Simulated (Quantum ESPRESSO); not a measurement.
# Magnetic state of KFeF3 from several starts, part 2 of 2

Aim: find out which collinear order of KFeF3 costs least.

Quantum ESPRESSO 7.5; LDA with U = 4.5 eV on Fe d (ortho-atomic projectors); plane waves with GBRV 1.5 LDA potentials, no spin-orbit coupling.

So far, absolute magnetization (μB): step 2 (run 1 (ferro +)) 4.03.

## 3. Start 2: antiferro q=(1/2,1/2,1/2) +−

The cell is doubled to 10 atoms to hold this order. The wavevector q is in fractions of the reciprocal vectors of the crystal's primitive cell, as the cells of these inputs are built from it; moments change sign between cells as cos(2π q·R).

pw.in reads:

```
&CONTROL
  calculation = 'scf'
  prefix = 'pwscf'
  outdir = './tmp'
  pseudo_dir = './pseudo'
  disk_io = 'nowf'
/
&SYSTEM
  ibrav = 0
  celldm(1) = 8
  nat = 10
  ntyp = 4
  ecutwfc = 40
  ecutrho = 280
  nbnd = 60
  occupations = 'smearing'
  smearing = 'fd'
  degauss = 0.00367493
  nspin = 2
  starting_magnetization(1) = 0
  starting_magnetization(2) = 0.25
  starting_magnetization(3) = -0.25
  starting_magnetization(4) = 0
/
&ELECTRONS
  conv_thr = 2d-08
  electron_maxstep = 150
  mixing_beta = 0.3
/
ATOMIC_SPECIES
K      39.0983 k_lda_v1.4.uspp.F.UPF
Fe1    55.8450 fe_lda_v1.5.uspp.F.UPF
Fe2    55.8450 fe_lda_v1.5.uspp.F.UPF
F      18.9984 f_lda_v1.4.uspp.F.UPF
CELL_PARAMETERS alat
   1.9463234220583    0.0000000000000    0.0000000000000
   0.9731617110292    0.9731617110292    0.0000000000000
   0.9731617110292    0.0000000000000    0.9731617110292
ATOMIC_POSITIONS crystal
K       0.7500000000    0.5000000000    0.5000000000
K       0.2500000000    0.5000000000    0.5000000000
Fe1     0.0000000000    0.0000000000    0.0000000000
Fe2     0.5000000000    0.0000000000    0.0000000000
F       0.2500000000    0.0000000000    0.0000000000
F       0.7500000000    0.0000000000    0.0000000000
F       0.7500000000    0.5000000000    0.0000000000
F       0.2500000000    0.5000000000    0.0000000000
F       0.7500000000    0.0000000000    0.5000000000
F       0.2500000000    0.0000000000    0.5000000000
K_POINTS automatic
3 6 6 0 0 0
HUBBARD {ortho-atomic}
U Fe1-3d 4.5000
U Fe2-3d 4.5000
```

Run with:

```sh
OMP_NUM_THREADS=1 mpirun -n 4 pw.x -nk 4 -in pw.in > pw.out
```

Output:

```text
[banner, memory and clock lines left out]
Program PWSCF v.7.5 starts

     Message from routine setup:
     using ibrav=0 with symmetry is DISCOURAGED, use correct ibrav instead

     bravais-lattice index     =            0
     lattice parameter (alat)  =       8.0000  a.u.
     unit-cell volume          =     943.7457 (a.u.)^3
     number of atoms/cell      =           10
     number of atomic types    =            4
     number of electrons       =        92.00
     number of Kohn-Sham states=           60
     kinetic-energy cutoff     =      40.0000  Ry
     charge density cutoff     =     280.0000  Ry
     scf convergence threshold =      2.0E-08
     mixing beta               =       0.3000
     number of iterations used =            8  plain     mixing
     Exchange-correlation=  SLA  PZ   NOGX NOGC
                           (   1   1   0   0   0   0   0)
     Hubbard projectors: ortho-atomic
     Hubbard parameters of DFT+U (Dudarev formulation) in eV:
     U(Fe1-3d) =  4.5000
     U(Fe2-3d) =  4.5000

     Internal variables: lda_plus_u =T, lda_plus_u_kind = 0

     Internal variables: orbital_resolved =F, hub_pot_fix =F, apply_U = F

     celldm(1)=   8.000000  celldm(2)=   0.000000  celldm(3)=   0.000000
     celldm(4)=   0.000000  celldm(5)=   0.000000  celldm(6)=   0.000000

     crystal axes: (cart. coord. in units of alat)
               a(1) = (   1.946323   0.000000   0.000000 )
               a(2) = (   0.973162   0.973162   0.000000 )
               a(3) = (   0.973162   0.000000   0.973162 )

     reciprocal axes: (cart. coord. in units 2 pi/alat)
               b(1) = (  0.513789 -0.513789 -0.513789 )
               b(2) = (  0.000000  1.027578  0.000000 )
               b(3) = (  0.000000  0.000000  1.027578 )

     PseudoPot. # 1 for K  read from file:
     k_lda_v1.4.uspp.F.UPF
     Pseudo is Ultrasoft + core correction, Zval =  9.0

     PseudoPot. # 2 for Fe read from file:
     fe_lda_v1.5.uspp.F.UPF
     Pseudo is Ultrasoft + core correction, Zval = 16.0

     PseudoPot. # 3 for Fe read from file:
     fe_lda_v1.5.uspp.F.UPF
     Pseudo is Ultrasoft + core correction, Zval = 16.0

     PseudoPot. # 4 for F  read from file:
     f_lda_v1.4.uspp.F.UPF
     Pseudo is Ultrasoft, Zval =  7.0

     atomic species   valence    mass     pseudopotential
     K                 9.00    39.09830     K ( 1.00)
     Fe1              16.00    55.84500     Fe( 1.00)
     Fe2              16.00    55.84500     Fe( 1.00)
     F                 7.00    18.99840     F ( 1.00)

     Starting magnetic structure
     atomic species   magnetization
     K               0.000
     Fe1             0.250
     Fe2            -0.250
     F               0.000

     48 Sym. Ops., with inversion, found

   Cartesian axes

     site n.     atom                  positions (alat units)
         1        K      tau(   1) = (   2.4329043   0.4865809   0.4865809  )
         2        K      tau(   2) = (   1.4597426   0.4865809   0.4865809  )
         3        Fe1    tau(   3) = (   0.0000000   0.0000000   0.0000000  )
         4        Fe2    tau(   4) = (   0.9731617   0.0000000   0.0000000  )
         5        F      tau(   5) = (   0.4865809   0.0000000   0.0000000  )
         6        F      tau(   6) = (   1.4597426   0.0000000   0.0000000  )
         7        F      tau(   7) = (   1.9463234   0.4865809   0.0000000  )
         8        F      tau(   8) = (   0.9731617   0.4865809   0.0000000  )
         9        F      tau(   9) = (   1.9463234   0.0000000   0.4865809  )
        10        F      tau(  10) = (   0.9731617   0.0000000   0.4865809  )

     number of k points=    10  Fermi-Dirac smearing, width (Ry)=  0.0037
                       cart. coord. in units 2pi/alat
        k(    1) = (   0.0000000   0.0000000   0.0000000), wk =   0.0092593
        k(    2) = (   0.0000000   0.0000000   0.1712631), wk =   0.0555556
        k(    3) = (   0.0000000   0.0000000   0.3425261), wk =   0.0555556
        k(    4) = (   0.0000000   0.0000000  -0.5137892), wk =   0.0277778
        k(    5) = (   0.0000000   0.1712631   0.1712631), wk =   0.1111111
        [... 5 further k-points ...]

     Dense  grid:    74825 G-vectors     FFT dimensions: (  90,  60,  60)

     Smooth grid:    32311 G-vectors     FFT dimensions: (  64,  45,  45)

     Check: negative core charge=   -0.000021
     Generating pointlists ...
     new r_m :   0.2839 (alat units)  2.2708 (a.u.) for type    1
     new r_m :   0.2007 (alat units)  1.6057 (a.u.) for type    2
     new r_m :   0.2007 (alat units)  1.6057 (a.u.) for type    3
     new r_m :   0.2007 (alat units)  1.6057 (a.u.) for type    4

     Initial potential from superposition of free atoms

     starting charge      88.9944, renormalised to      92.0000

     STARTING HUBBARD OCCUPATIONS:

     =================== HUBBARD OCCUPATIONS ===================
     ------------------------ ATOM    3 ------------------------
     Tr[ns(  3)] (up, down, total) =   5.00000  0.00000  5.00000
     Atomic magnetic moment for atom   3 =   5.00000
     [... lines left out ...]
     ------------------------ ATOM    4 ------------------------
     Tr[ns(  4)] (up, down, total) =   0.00000  5.00000  5.00000
     Atomic magnetic moment for atom   4 =  -5.00000
     [... lines left out ...]
     Number of occupied Hubbard levels =   10.0000

     Atomic wfc used for Hubbard projectors are orthogonalized

     Starting wfcs are   66 randomized atomic wfcs

     Self-consistent Calculation

     iteration #  1     ecut=    40.00 Ry     beta= 0.30
     Davidson diagonalization with overlap
     ethr =  1.00E-02,  avg # of iterations =  6.7

     =================== HUBBARD OCCUPATIONS ===================
     ------------------------ ATOM    3 ------------------------
     Tr[ns(  3)] (up, down, total) =   4.95560  0.98871  5.94430
     Atomic magnetic moment for atom   3 =   3.96689
     [... lines left out ...]
     ------------------------ ATOM    4 ------------------------
     Tr[ns(  4)] (up, down, total) =   0.98030  4.95554  5.93584
     Atomic magnetic moment for atom   4 =  -3.97524
     [... lines left out ...]
     Number of occupied Hubbard levels =   11.8801

     Threshold (ethr) on eigenvalues was too large:
     Diagonalizing with lowered threshold

     Davidson diagonalization with overlap
     ethr =  3.65E-04,  avg # of iterations =  3.8

     total energy              =    -906.22173589 Ry
     estimated scf accuracy    <       0.36550676 Ry

     total magnetization       =     0.00 Bohr mag/cell
     absolute magnetization    =     8.03 Bohr mag/cell

     iteration #  2     ecut=    40.00 Ry     beta= 0.30
     Davidson diagonalization with overlap
     ethr =  3.97E-04,  avg # of iterations =  3.5

     total energy              =    -906.27237891 Ry
     estimated scf accuracy    <       0.12380537 Ry

     total magnetization       =    -0.19 Bohr mag/cell
     absolute magnetization    =     7.57 Bohr mag/cell

     [... further iterations left out ...]

     iteration # 17     ecut=    40.00 Ry     beta= 0.30
     Davidson diagonalization with overlap
     ethr =  5.95E-10,  avg # of iterations =  1.1

     total energy              =    -906.27714566 Ry
     estimated scf accuracy    <       0.00000005 Ry

     total magnetization       =     0.00 Bohr mag/cell
     absolute magnetization    =     7.64 Bohr mag/cell

     iteration # 18     ecut=    40.00 Ry     beta= 0.30
     Davidson diagonalization with overlap
     ethr =  5.76E-11,  avg # of iterations =  2.1

     Magnetic moment per site  (integrated on atomic sphere of radius R)
     atom   1 (R=0.284)  charge=  7.6678  magn= -0.0000
     atom   2 (R=0.284)  charge=  7.6678  magn= -0.0000
     atom   3 (R=0.201)  charge= 13.3283  magn=  3.4491
     atom   4 (R=0.201)  charge= 13.3284  magn= -3.4490
     atom   5 (R=0.201)  charge=  6.5956  magn=  0.0000
     atom   6 (R=0.201)  charge=  6.5956  magn=  0.0000
     atom   7 (R=0.201)  charge=  6.5956  magn=  0.0000
     atom   8 (R=0.201)  charge=  6.5956  magn=  0.0000
     atom   9 (R=0.201)  charge=  6.5956  magn=  0.0000
     atom  10 (R=0.201)  charge=  6.5956  magn=  0.0000

     End of self-consistent calculation

     =================== HUBBARD OCCUPATIONS ===================
     ------------------------ ATOM    3 ------------------------
     Tr[ns(  3)] (up, down, total) =   4.96077  1.19214  6.15291
     Atomic magnetic moment for atom   3 =   3.76863
     [... lines left out ...]
     ------------------------ ATOM    4 ------------------------
     Tr[ns(  4)] (up, down, total) =   1.19221  4.96077  6.15298
     Atomic magnetic moment for atom   4 =  -3.76856
     [... lines left out ...]
     Number of occupied Hubbard levels =   12.3059

     [... lines left out ...]
     the Fermi energy is     8.2765 ev

!    total energy              =    -906.27714566 Ry
     estimated scf accuracy    <          2.1E-09 Ry
     smearing contrib. (-TS)   =      -0.01379299 Ry
     internal energy E=F+TS    =    -906.26335267 Ry

     The total energy is F=E-TS. E is the sum of the following terms:
     one-electron contribution =    -574.89917034 Ry
     hartree contribution      =     328.23667598 Ry
     xc contribution           =    -130.64924654 Ry
     ewald contribution        =    -529.23642962 Ry
     Hubbard energy            =       0.28481785 Ry

     total magnetization       =     0.00 Bohr mag/cell
     absolute magnetization    =     7.64 Bohr mag/cell

     convergence has been achieved in  18 iterations
```

Wall time 71 s (4 MPI ranks of Arm Neoverse V1, shared host); peak memory 0.79 GiB; 4.8 min of CPU time.

Spin moment in the atom's sphere by atom:

| atom | spin moment in the atom's sphere (μB) |
| --- | --- |
| K1 | 0.00 |
| K2 | 0.00 |
| Fe3 | 3.45 |
| Fe4 | -3.45 |
| F5 | 0.00 |
| F6 | 0.00 |
| F7 | 0.00 |
| F8 | 0.00 |
| F9 | 0.00 |
| F10 | 0.00 |

Numbers from this step:

```yaml
smearing_term_ts: 0.1877 eV
magnetization: 0 μB
absolute_magnetization: 7.643 μB
final_state: antiferromagnetic
```

Spin density in the ac plane at fractional y = 0.000, with atoms of Fe and F within 0.2 Å of it.

Ten even steps from '0' (-7.7 e/Å³) to '9' (7.1 e/Å³), each cell a mean:
```
98555555554203455555556
67555555555433455555555
55555555555544455555555
55555555555555555555555
55555555555555555555555
55555555555555555555555
55555555555555555555555
55555555555555555555555
55555555555555555555555
55555555555555555555555
55555555555555555555555
55555555555555555555555
55555555545555555555555
55555555444455555555565
65555555542245555555568
96555555542014555555569
```
Columns run along a (8.2 Å), rows up along c (5.8 Å). Atoms in or near the plane, at fractional coordinates: Fe at (0.00, 0.00), Fe at (0.50, 0.00), F at (0.25, 0.00), F at (0.75, 0.00), F at (0.75, 0.50), F at (0.25, 0.50).

Valence density in the ac plane at fractional y = 0.000, with atoms of Fe and F within 0.2 Å of it. It is the smooth field of the valence electrons, not physical close to the nuclei.

Ten even steps from '_' (0 e/Å³) to '@' (22 e/Å³), each cell a mean:
```
@@%%..____::==::____..##@@==____..--==..____--
::==..______....______..----________....______
______________________________________________
______________________________________________
______________________________________________
________..____________________________________
________::--..________________..--::__________
________..++==..________________--++::________
__________::==::________________..--==..______
____________....____________________....______
______________________________________________
______________________________________________
______________________________________________
________..________....____________________....
--______::--..____::##**..____..--::______==%%
@@--____..++==..____**@@##..____--++::____::@@
```
Columns run along a (8.2 Å), rows up along c (5.8 Å). Atoms in or near the plane, at fractional coordinates: Fe at (0.00, 0.00), Fe at (0.50, 0.00), F at (0.25, 0.00), F at (0.75, 0.00), F at (0.75, 0.50), F at (0.25, 0.50).

## 4. Run 3 (antiferro q=(0,1/2,1/2) +−)

The cell is doubled to 10 atoms to hold this order.

pw.in reads:

```
&CONTROL
  calculation = 'scf'
  prefix = 'pwscf'
  outdir = './tmp'
  pseudo_dir = './pseudo'
  disk_io = 'nowf'
/
&SYSTEM
  ibrav = 0
  celldm(1) = 8
  nat = 10
  ntyp = 4
  ecutwfc = 40
  ecutrho = 280
  nbnd = 60
  occupations = 'smearing'
  smearing = 'fd'
  degauss = 0.00367493
  nspin = 2
  starting_magnetization(1) = 0
  starting_magnetization(2) = 0.25
  starting_magnetization(3) = -0.25
  starting_magnetization(4) = 0
/
&ELECTRONS
  conv_thr = 2d-08
  electron_maxstep = 150
  mixing_beta = 0.3
/
ATOMIC_SPECIES
K      39.0983 k_lda_v1.4.uspp.F.UPF
Fe1    55.8450 fe_lda_v1.5.uspp.F.UPF
Fe2    55.8450 fe_lda_v1.5.uspp.F.UPF
F      18.9984 f_lda_v1.4.uspp.F.UPF
CELL_PARAMETERS alat
   0.9731617110292    0.0000000000000    0.0000000000000
   0.0000000000000    1.9463234220583    0.0000000000000
   0.0000000000000    0.9731617110292    0.9731617110292
ATOMIC_POSITIONS crystal
K       0.5000000000    0.0000000000    0.5000000000
K       0.5000000000    0.5000000000    0.5000000000
Fe1     0.0000000000    0.0000000000    0.0000000000
Fe2     0.0000000000    0.5000000000    0.0000000000
F       0.5000000000    0.0000000000    0.0000000000
F       0.5000000000    0.5000000000    0.0000000000
F       0.0000000000    0.2500000000    0.0000000000
F       0.0000000000    0.7500000000    0.0000000000
F       0.0000000000    0.7500000000    0.5000000000
F       0.0000000000    0.2500000000    0.5000000000
K_POINTS automatic
6 3 6 0 0 0
HUBBARD {ortho-atomic}
U Fe1-3d 4.5000
U Fe2-3d 4.5000
```

Output:

```text
     [... lines left out ...]
Program PWSCF v.7.5 starts
     [... lines left out ...]
     number of atoms/cell      =           10
     [... lines left out ...]
     number of electrons       =        92.00
     number of Kohn-Sham states=           60
     kinetic-energy cutoff     =      40.0000  Ry
     charge density cutoff     =     280.0000  Ry
     scf convergence threshold =      2.0E-08
     [... lines left out ...]
     16 Sym. Ops., with inversion, found
     [... lines left out ...]
     number of k points=    24  Fermi-Dirac smearing, width (Ry)=  0.0037
     [... lines left out ...]
     iteration # 14     ecut=    40.00 Ry     beta= 0.30
     [... lines left out ...]
     Magnetic moment per site  (integrated on atomic sphere of radius R)
     atom   1 (R=0.284)  charge=  7.6675  magn=  0.0000
     atom   2 (R=0.284)  charge=  7.6675  magn= -0.0000
     atom   3 (R=0.201)  charge= 13.3274  magn=  3.4566
     atom   4 (R=0.201)  charge= 13.3272  magn= -3.4567
     atom   5 (R=0.201)  charge=  6.5896  magn=  0.0755
     atom   6 (R=0.201)  charge=  6.5896  magn= -0.0755
     atom   7 (R=0.201)  charge=  6.5980  magn=  0.0000
     atom   8 (R=0.201)  charge=  6.5980  magn=  0.0000
     atom   9 (R=0.201)  charge=  6.5981  magn=  0.0000
     atom  10 (R=0.201)  charge=  6.5981  magn=  0.0000
     [... lines left out ...]
     Tr[ns(  3)] (up, down, total) =   4.96227  1.19255  6.15483
     [... lines left out ...]
     Tr[ns(  4)] (up, down, total) =   1.19240  4.96227  6.15467
     [... lines left out ...]
     the Fermi energy is     7.6627 ev
!    total energy              =    -906.33010178 Ry
     estimated scf accuracy    <       0.00000002 Ry
     smearing contrib. (-TS)   =      -0.00365539 Ry
     [... lines left out ...]
     total magnetization       =    -0.00 Bohr mag/cell
     absolute magnetization    =     7.78 Bohr mag/cell
     convergence has been achieved in  14 iterations
```

Elapsed: 1.7 min, on 4 MPI ranks; peak memory 0.88 GiB; 6.8 min of CPU time.

Spin moment in the atom's sphere by atom:

| atom | spin moment in the atom's sphere (μB) |
| --- | --- |
| K1 | 0.00 |
| K2 | 0.00 |
| Fe3 | 3.46 |
| Fe4 | -3.46 |
| F5 | 0.08 |
| F6 | -0.08 |
| F7 | 0.00 |
| F8 | 0.00 |
| F9 | 0.00 |
| F10 | 0.00 |

Numbers from this step:

```yaml
smearing_term_ts: 0.04973 eV
magnetization: 0 μB
absolute_magnetization: 7.781 μB
final_state: antiferromagnetic
```

## 5. Ranking

An order is kept where moments of 0.15 μB or more survive with the typed signs; meshes match where a doubled cell samples the same k points as the first cell.

Orders:

| start | final state | typed order kept | energy over the lowest (meV a seeded atom) | largest site moment (μB) | net moment (μB a cell of the first run) | mesh matched | CPU time (s) |
| --- | --- | --- | --- | --- | --- | --- | --- |
| ferro + | ferromagnetic | yes | 252 | 3.484 | 4 | yes | 53.06 |
| antiferro q=(1/2,1/2,1/2) +- | antiferromagnetic | yes | 360.3 | 3.449 | 0 | yes | 285.5 |
| antiferro q=(0,1/2,1/2) +- | antiferromagnetic | yes | 0 | 3.457 | 0 | yes | 409.5 |

## 6. Fillings of the first corrected shells

| start | type | spin | occupation numbers |
| --- | --- | --- | --- |
| ferro + | Fe | up | 0.992 0.992 0.992 0.995 0.995 |
| ferro + | Fe | down | 0.070 0.070 0.348 0.348 0.348 |
| antiferro q=(1/2,1/2,1/2) +- | Fe1 | up | 0.992 0.992 0.992 0.993 0.993 |
| antiferro q=(1/2,1/2,1/2) +- | Fe1 | down | 0.078 0.078 0.345 0.345 0.345 |
| antiferro q=(1/2,1/2,1/2) +- | Fe2 | up | 0.078 0.078 0.345 0.345 0.345 |
| antiferro q=(1/2,1/2,1/2) +- | Fe2 | down | 0.992 0.992 0.992 0.993 0.993 |
| antiferro q=(0,1/2,1/2) +- | Fe1 | up | 0.991 0.991 0.993 0.993 0.993 |
| antiferro q=(0,1/2,1/2) +- | Fe1 | down | 0.024 0.070 0.080 0.509 0.509 |
| antiferro q=(0,1/2,1/2) +- | Fe2 | up | 0.024 0.070 0.080 0.509 0.509 |
| antiferro q=(0,1/2,1/2) +- | Fe2 | down | 0.991 0.991 0.993 0.993 0.993 |

## 7. Results

| Quantity | Value |
| --- | --- |
| moments, largest by run | 3.48, 3.45, 3.46 μB |
| spread of the energies of the runs with moments | 360 meV a seeded atom |

What this shows: Under a U these runs seem to end in unlike orbital states: the fillings of their corrected shells differ, or their energies lie too far apart for exchange alone. The differences are then no exchange energies, and the ranking says little of the magnetic order. Seeding all runs from one set of occupation matrices is the usual remedy. The smearing term is large for its width, so states at the Fermi level are partly filled: at this level the cell is a metal or has a gap of a few widths at most. Degenerate orbitals of a corrected shell are partly filled. Whether a state of lower symmetry lies under this one was not tested; under a U it often does.

[Logs and program files are shortened in this print: banners, set-up blocks, solver, clock and traceback lines can be left out without a mark of their own.]

[Logs are printed without paths, hosts, clocks, repeated set-up lines and the standing remarks that a program may print on its own settings, such as how far it seeks lower states.]

[Hosts, paths, dates, database ids (printed as entryN), source tags and the programs' standing remarks are cut or masked in the printed files.]

[Where a cell is said to come from a database of computed structures, the database is the Materials Project.]
